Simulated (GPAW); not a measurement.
## A GW run on KBr (Pm-3m) in GPAW, with inputs changed

Aim: change inputs of a GW run on KBr (Pm-3m) and see what moves.

Main program and level: GPAW 26.7.0; LDA and many-body steps on it, plane waves.

**1. The starting structure**

It takes space group Pm-3m (No. 221, cubic). The conventional cell has a = 4.043 Å, b = 4.043 Å, c = 4.043 Å, α = 90.00°, β = 90.00°, γ = 90.00°. Nearest to K lie 8 Br at 3.50 Å. Nearest to Br lie 8 K at 3.50 Å. Farther neighbours and most contacts between anions are not listed.

Structure file:

```cif
data_structure
_symmetry_space_group_name_H-M 'P 1'
_symmetry_Int_Tables_number 1
_cell_length_a 4.0435
_cell_length_b 4.0435
_cell_length_c 4.0435
_cell_angle_alpha 90.000
_cell_angle_beta 90.000
_cell_angle_gamma 90.000
_cell_volume 66.11
loop_
_atom_site_label
_atom_site_type_symbol
_atom_site_fract_x
_atom_site_fract_y
_atom_site_fract_z
_atom_site_occupancy
K1 K 0.00000 0.00000 0.00000 1
Br2 Br 0.50000 0.50000 0.50000 1
```

The cell and positions are those that the Materials Project relaxed with its own functionals (PBE, PBE+U or r2SCAN), kept fixed. This is not the form that KBr usually takes at ambient conditions.

**2. Base**

This step: GPAW 26.7.0; G0W0 on LDA, plane waves, PAW.

Now the one-shot GW correction: screening in the RPA, then the self-energy of the levels asked for.

The input, run.py:

```python
import json
import numpy as np
from gpaw.mpi import world
from gpaw.response.g0w0 import G0W0

gw = G0W0('full.gpw',
    filename='gw',
    kpts=[0, 7],
    bands=(6, 10),
    ecut=100,
    nbands=150,
    integrate_gamma='WS',
    mpa={'npoles': 4, 'wrange': [0, 40], 'varpi': 20.0, 'eta0': 0.01, 'eta_rest': 1.0, 'alpha': 1})
gw.calculate()
res = {mode: {k: v for k, v in r.items() if k != 'sigma_eskwn'}
       for mode, r in gw.all_results.items()}

if world.rank == 0:
    with open('result.json', 'w') as f:
        json.dump(res, f, default=lambda x: x.tolist())
```

The run is started by

```console
mpirun -n 4 gpaw python run.py
```

Numbers of over 12 decimals in the logs are rounded to 6 here.

The log of the run:

```text
Using integrator: PointIntegrator
FrequencyGridDescriptor(from 0.000+0.010j to 40.000+20.000j eV, 8 points)
Nonperiodic BCs:  [False False False]
Using integrator: PointIntegrator
FrequencyGridDescriptor(from 0.000+0.010j to 40.000+20.000j eV, 8 points)
Nonperiodic BCs:  [False False False]
  ___  _ _ _
 |   || | | |
 | | || | | |
 |__ ||_____|
 |___|

BZ k-points: Symmetries present (total): 48

  [... matrices ...]
64 k-points: 4 x 4 x 4 Monkhorst-Pack grid + [1/8,1/8,1/8]
10 k-points in the irreducible part of the Brillouin zone
       k-points in crystal coordinates                weights
   0:     0.00000000    0.00000000    0.00000000          1/64
   1:     0.25000000    0.00000000    0.00000000          6/64
   2:     0.25000000    0.25000000    0.00000000         12/64
   3:     0.25000000    0.25000000    0.25000000          8/64
   4:     0.50000000    0.00000000    0.00000000          3/64
   5:     0.50000000    0.25000000    0.00000000         12/64
   6:     0.50000000    0.25000000    0.25000000         12/64
   7:     0.50000000    0.50000000    0.00000000          3/64
   8:     0.50000000    0.50000000    0.25000000          6/64
   9:     0.50000000    0.50000000    0.50000000          1/64

Distributing spins, k-points and bands (1 x 2 x 4) over 4 processes
Number of blocks: 1

Quasi particle states:
k-points (IBZ indices): [0, 7]
Band range: (6, 10)
  [... matrices ...]
Computational parameters:
Plane wave cut-off: 100 eV
Number of bands: 150
Coulomb cutoff: None
Broadening: 0.1 eV

fxc modes: GW
Kernel: RPA
Using multipole approximation:
  Number of poles: 4
  Energy range: Re(E[-1]) = 1.470 Hartree
  Imaginary range: Im(E[-1]) = 0.735 Hartree
  Imaginary shift: Im(E[1]) = 0.037 Hartree
  Imaginary Origin shift: Im(E[0])= 0.000 Hartree
Summing all q:

Calculating screened Coulomb potential
No Coulomb truncation
FrequencyGridDescriptor(from 0.000+0.010j to 40.000+20.000j eV, 8 points)
Removing empty qpoint cache files...

Calculating chi0 body with:
    Ground state adapter containing:
    Number of spins: 1
    Number of kpoints: 64
    Number of irreducible kpoints: 10
    Number of completely occupied states: 8
    Number of partially occupied states: 8
    Occupied states memory: 0.9765625 M / cpu

    Linear response parametrization:
    q_c: [0.0, 0.0, 0.0]
    Number of frequency points: 8
    Planewave cutoff: 100.0
    Number of bands: 150
    Number of planewaves: 147
    Broadening (eta): 1e-06
    comm.size: 4
    kncomm.size: 4
    blockcomm.size: 1

    Memory estimate of potentially large arrays:
        chi0_wGG: 2.637817 M / cpu
Integrating chi0 body.

Symmetries of q_c:
    Direct symmetries (Uq -> q): 48
    Indirect symmetries (TUq -> q): 0
In total 48 allowed symmetries.

  [... matrices ...]
10 groups of equivalent kpoints. 84.375% reduction.

Integral kind: response function
Integrating chi0 head and wings.

Symmetries of q_c:
    Direct symmetries (Uq -> q): 48
    Indirect symmetries (TUq -> q): 0
In total 48 allowed symmetries.

  [... matrices ...]
10 groups of equivalent kpoints. 84.375% reduction.

Integral kind: response function wings

Calculating chi0 body with:
    Ground state adapter containing:
    Number of spins: 1
    Number of kpoints: 64
    Number of irreducible kpoints: 10
    Number of completely occupied states: 8
    Number of partially occupied states: 8
    Occupied states memory: 0.9765625 M / cpu

    Linear response parametrization:
[... the further q-points ...]

Results:
f:      Occupation numbers
eps:     KS-eigenvalues [eV]
vxc:     KS vxc [eV]
exx:     Exact exchange [eV]
sigma:   Self-energies [eV]
dsigma:  Self-energy derivatives
Z:       Renormalization factors
qp:      QP-energies [eV]

k-point 0 (0): (0.000, 0.000, 0.000)                GW
band       f     eps     vxc     exx   sigma  dsigma       Z      qp
                                                                   GW
   6   1.000   0.362 -15.832 -19.366   1.845  -0.263   0.792  -0.975
   7   1.000   0.362 -15.832 -19.366   1.845  -0.263   0.792  -0.975
   8   0.000   4.110  -9.417  -5.070  -3.041  -0.181   0.847   5.216
   9   0.000   6.223  -8.797  -3.883  -3.147  -0.188   0.842   7.709

k-point 1 (7): (0.500, 0.500, 0.000)                GW
band       f     eps     vxc     exx   sigma  dsigma       Z      qp
                                                                   GW
   6   1.000  -0.791 -14.390 -18.337   2.041  -0.279   0.782  -2.280
   7   1.000   0.631 -16.205 -19.663   1.817  -0.261   0.793  -0.669
   8   0.000   5.545  -8.463  -3.866  -3.127  -0.184   0.845   6.787
   9   0.000   6.868 -10.029  -4.860  -3.219  -0.192   0.839   8.505
```

Run time: 48 s. Hardware: 4 MPI ranks of Arm Neoverse V2, shared host; peak memory 1.1 GiB.

Numbers from this step:

* G0W0 gap on the points computed: 5.885 eV
* least direct G0W0 gap on the computed points: 6.190 eV
* Z at the valence top: 0.7930
* Z at the conduction bottom: 0.8470
* starting gap on the mesh: 3.479 eV
* k of the valence top: 0.5, 0.5, 0
* k of the conduction bottom: 0, 0, 0

The gap on the mesh goes from 3.48 eV to 5.88 eV, a correction of +2.41 eV.

**3. Number of poles**

run.py: that of step 2 with these lines changed.

```diff
@@ -12,3 +12,3 @@
     integrate_gamma='WS',
-    mpa={'npoles': 4, 'wrange': [0, 40], 'varpi': 20.0, 'eta0': 0.01, 'eta_rest': 1.0, 'alpha': 1})
+    mpa={'npoles': 3, 'wrange': [0, 30], 'varpi': 20.0, 'eta0': 0.01, 'eta_rest': 1.0, 'alpha': 1})
 gw.calculate()
```

The run is started by

```console
mpirun -n 4 gpaw python run.py
```

The log of the run:

```text
Using integrator: PointIntegrator
FrequencyGridDescriptor(from 0.000+0.010j to 30.000+20.000j eV, 6 points)
Nonperiodic BCs:  [False False False]
Using integrator: PointIntegrator
FrequencyGridDescriptor(from 0.000+0.010j to 30.000+20.000j eV, 6 points)
Nonperiodic BCs:  [False False False]
  ___  _ _ _
 |   || | | |
 | | || | | |
 |__ ||_____|
 |___|

BZ k-points: Symmetries present (total): 48

  [... matrices ...]
64 k-points: 4 x 4 x 4 Monkhorst-Pack grid + [1/8,1/8,1/8]
10 k-points in the irreducible part of the Brillouin zone
       k-points in crystal coordinates                weights
   0:     0.00000000    0.00000000    0.00000000          1/64
   1:     0.25000000    0.00000000    0.00000000          6/64
   2:     0.25000000    0.25000000    0.00000000         12/64
[...]
8:     0.50000000    0.50000000    0.25000000          6/64
   9:     0.50000000    0.50000000    0.50000000          1/64

Distributing spins, k-points and bands (1 x 2 x 4) over 4 processes
Number of blocks: 1

Quasi particle states:
k-points (IBZ indices): [0, 7]
Band range: (6, 10)
  [... matrices ...]
Computational parameters:
Plane wave cut-off: 100 eV
Number of bands: 150
Coulomb cutoff: None
Broadening: 0.1 eV

fxc modes: GW
Kernel: RPA
Using multipole approximation:
  Number of poles: 3
  Energy range: Re(E[-1]) = 1.102 Hartree
  Imaginary range: Im(E[-1]) = 0.735 Hartree
  Imaginary shift: Im(E[1]) = 0.037 Hartree
  Imaginary Origin shift: Im(E[0])= 0.000 Hartree
Summing all q:

Calculating screened Coulomb potential
No Coulomb truncation
FrequencyGridDescriptor(from 0.000+0.010j to 30.000+20.000j eV, 6 points)
Removing empty qpoint cache files...

Calculating chi0 body with:
    Ground state adapter containing:
    Number of spins: 1
[...]
Number of frequency points: 6
    Planewave cutoff: 100.0
    Number of bands: 150
    Number of planewaves: 147
    Broadening (eta): 1e-06
    comm.size: 4
    kncomm.size: 4
    blockcomm.size: 1

    Memory estimate of potentially large arrays:
        chi0_wGG: 1.978363 M / cpu
Integrating chi0 body.

Symmetries of q_c:
    Direct symmetries (Uq -> q): 48
    Indirect symmetries (TUq -> q): 0
In total 48 allowed symmetries.

  [... matrices ...]
10 groups of equivalent kpoints. 84.375% reduction.

Integral kind: response function
Integrating chi0 head and wings.

Symmetries of q_c:
    Direct symmetries (Uq -> q): 48
    Indirect symmetries (TUq -> q): 0
In total 48 allowed symmetries.

  [... matrices ...]
10 groups of equivalent kpoints. 84.375% reduction.

Integral kind: response function wings

Calculating chi0 body with:
    Ground state adapter containing:
    Number of spins: 1
    Number of kpoints: 64
    Number of irreducible kpoints: 10
    Number of completely occupied states: 8
    Number of partially occupied states: 8
    Occupied states memory: 0.9765625 M / cpu

    Linear response parametrization:
[... the further q-points ...]

Results:
f:      Occupation numbers
eps:     KS-eigenvalues [eV]
vxc:     KS vxc [eV]
exx:     Exact exchange [eV]
sigma:   Self-energies [eV]
dsigma:  Self-energy derivatives
Z:       Renormalization factors
qp:      QP-energies [eV]

k-point 0 (0): (0.000, 0.000, 0.000)                GW
band       f     eps     vxc     exx   sigma  dsigma       Z      qp
                                                                   GW
   6   1.000   0.362 -15.832 -19.366   1.912  -0.257   0.795  -0.928
   7   1.000   0.362 -15.832 -19.366   1.912  -0.257   0.795  -0.928
   8   0.000   4.110  -9.417  -5.070  -3.011  -0.178   0.849   5.244
[...]
k-point 1 (7): (0.500, 0.500, 0.000)                GW
band       f     eps     vxc     exx   sigma  dsigma       Z      qp
                                                                   GW
[...]
8   0.000   5.545  -8.463  -3.866  -3.101  -0.180   0.848   6.813
   9   0.000   6.868 -10.029  -4.860  -3.195  -0.187   0.842   8.531
```

Run time: 39 s. Hardware: 4 MPI ranks; peak memory 1.1 GiB; 2.6 min of CPU time.

This step gave:

| Item | Value |
| --- | --- |
| G0W0 gap on the points computed | 5.865 eV |
| least direct G0W0 gap on the computed points | 6.172 eV |
| Z at the valence top | 0.7964 |
| Z at the conduction bottom | 0.8491 |
| starting gap on the mesh | 3.479 eV |
| k of the valence top | 0.5, 0.5, 0 |
| k of the conduction bottom | 0, 0, 0 |

Against G0W0 in GPAW (4×4×4 mesh, 150 bands, screening to 100 eV, multipole), the gap moves by −0.020 eV.

**4. Side by side**

Times are wall times on 4 MPI ranks of Arm Neoverse V2, shared host, good to a factor of about two.

| run | mesh | bands | screening cutoff (eV) | DFT gap (eV) | gap on the mesh (eV) | direct (eV) | time |
| --- | --- | --- | --- | --- | --- | --- | --- |
| base | 4×4×4 | 150 | 100 | 3.479 | 5.885 | 6.190 | 48 s |
| number of poles | 4×4×4 | 150 | 100 | 3.479 | 5.865 | 6.172 | 39 s |

**5. What came out**

```yaml
base: 5.885 eV
number_of_poles: 5.865 eV
known_limits: not at the basis limit; no spin-orbit coupling; coarse k mesh
```

Number of poles: −0.020 eV against base. Bands and cutoff are finite, so the gap is not at the basis limit. The miss can reach some tenths of an eV and take either sign; the mesh is an error of its own. These stock PAW sets were not made for GW; the filled d or f shell of Br lies in the frozen core, which bears on start and correction. In the G0W0 runs levels were corrected at 2 k points alone, so a gap called «on the mesh» is the least over those, and an edge elsewhere would be missed. The 4×4×4 mesh is coarse for this cell, which bears on the long-range parts of exchange and screening. The many-body steps are scalar-relativistic: spin-orbit coupling is not in them.

[Paths, hosts, dates, memory and timing lines, banners, echoed tables and standing remarks are left out of the program output.]

[Logs are printed without paths, hosts, clocks, repeated set-up lines and the standing remarks that a program may print on its own settings, such as how far it seeks lower states.]

[Runs of the session that timed out or met a known fault of the program may be left out.]

[Hosts, paths, dates, database ids (printed as entryN), source tags and the programs' standing remarks are cut or masked in the printed files.]
